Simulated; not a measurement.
# GaN (F-43m): in-plane stress against strain, fitted and tested on a withheld row

System: GaN (F-43m), 1 N and 1 Ga in the cell. From the study “GaN (F-43m) under biaxial strain in the (001) plane”.

Method: DFT PBE, scalar-relativistic, plane waves, PAW; PAW set soft_1. Settings shared by all rows: cutoff 420 eV. Only the zone centre was solved, so an instability at another wavevector cannot show here.

Stress is positive in compression; energies are extrapolated to zero smearing, and E0 is that at rest; the axis is the normal of the plane; the edges not held and the atoms are relaxed in each cell.

The table, with one value held back:

| strain (%) | in-plane stress (GPa) |
| --- | --- |
| -4 | 11.49 |
| -3 | 8.31 |
| -2 | 5.34 |
| -1 | 2.58 |
| 0 | 0.01 |
| 1 | -2.40 |
| 2 | -4.64 |
| 3 | -6.74 |
| 4 | ? |

Q: Choose a law, fit it, and give the withheld in-plane stress (strain = 4 %).

**Law.** Hooke's law makes the stress proportional to the strain at first, and higher-order elasticity bends the line, so a cubic is fitted; stress is positive in compression. In symbols, σ = c0 + c1 x + c2 x² + c3 x³, x in %, with in-plane stress in GPa.

**Fit.** Least squares on 8 rows gives c0 = 0.005368, c1 = -2.486, c2 = 0.086504 and c3 = -0.0024495.

```csv
strain (%),computed,fit,computed − fit
-4,11.49,11.490,0.000
-3,8.31,8.308,0.002
-2,5.34,5.343,-0.003
-1,2.58,2.580,0.000
0,0.01,0.005,0.005
1,-2.40,-2.397,-0.003
2,-4.64,-4.640,0.000
3,-6.74,-6.740,0.000
```

The slope at zero strain gives a biaxial modulus of −100 c1 = 249 GPa in the (001) plane.

**Prediction.** At strain = 4 % the law predicts -8.711 GPa. The computed value is -8.70 GPa, 0.011 above the prediction (0.1 % of it). The row lies beyond the fitted rows, so this is an extrapolation. The miss is 4.7 times the rms residual of the fit, 0.002.

Wall times in the study that this comes from, which may hold more runs than are used here (PBE, GaN, 2 atoms, cutoff 420 eV), all on 4 threads of Arm Neoverse V2, shared host:

| run | k-mesh | runs | wall time |
| --- | --- | --- | --- |
| cell relaxation | 10×10×10 | 1 | 3.2 s |
| cell relaxation | 16×16×16 | 9 | 2.5 to 14 s each |
| DFPT phonons | 16×16×16 | 9 | 37 s to 2.3 min each |

[Logs are printed without paths, hosts, clocks, repeated set-up lines and the standing remarks that a program may print on its own settings, such as how far it seeks lower states.]

[Hosts, paths, dates, database ids (printed as entryN), source tags and the programs' standing remarks are cut or masked in the printed files.]
